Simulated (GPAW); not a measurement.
Two runs on BN (R3m).

```
B N
1.0
     1.25112    0.72234    3.37293
    -1.25112    0.72234    3.37293
     0.00000   -1.44467    3.37293
B N
1 1
Cartesian
  0.0000 0.0000 10.1155
  0.0000 0.0000 3.3672
```

The cell and positions are those that the Materials Project relaxed with its own functionals (PBE, PBE+U or r2SCAN), kept fixed. This is not the form that BN usually takes at ambient conditions.

The first (GPAW, G0W0 on LDA, PAW, 8×8×8 mesh, 76 bands, screening to 150 eV, Godby-Needs plasmon pole) moved the gap on the mesh from 4.11 eV to 5.76 eV.

Question: What gap does the second give (GPAW, G0W0 on LDA, PAW, 8×8×8 mesh, 76 bands, screening to 150 eV, multipole)?

5.62 eV, that is −0.14 eV from the first. The treatment of frequency matters here.

These stock PAW sets were not made for GW.

Measured cost of this study's runs, whether or not they are used above (GPAW, LDA, BN, 2 atoms, cutoff 600 eV), all on 8 MPI ranks of Arm Neoverse V1, shared host:

| run | k-mesh | bands | screening cutoff | frequencies | wall time |
| --- | --- | --- | --- | --- | --- |
| SCF | 10×10×10 | – | – | – | 11 s |
| states at fixed density | 8×8×8 | 86 | – | – | 13 s |
| G0W0 | 8×8×8 | 76 | 150 eV | plasmon pole | 5.8 min |
| G0W0 | 8×8×8 | 76 | 150 eV | – | 6.5 min |

Each time is that of one step. Some steps read the files of earlier runs, which need not all be listed here.

[Paths, hosts, dates, memory and timing lines, banners, echoed tables and standing remarks are left out of the program output.]

[Logs are printed without paths, hosts, clocks, repeated set-up lines and the standing remarks that a program may print on its own settings, such as how far it seeks lower states.]

[Runs of the session that timed out or met a known fault of the program may be left out.]

[Hosts, paths, dates, database ids (printed as entryN), source tags and the programs' standing remarks are cut or masked in the printed files.]
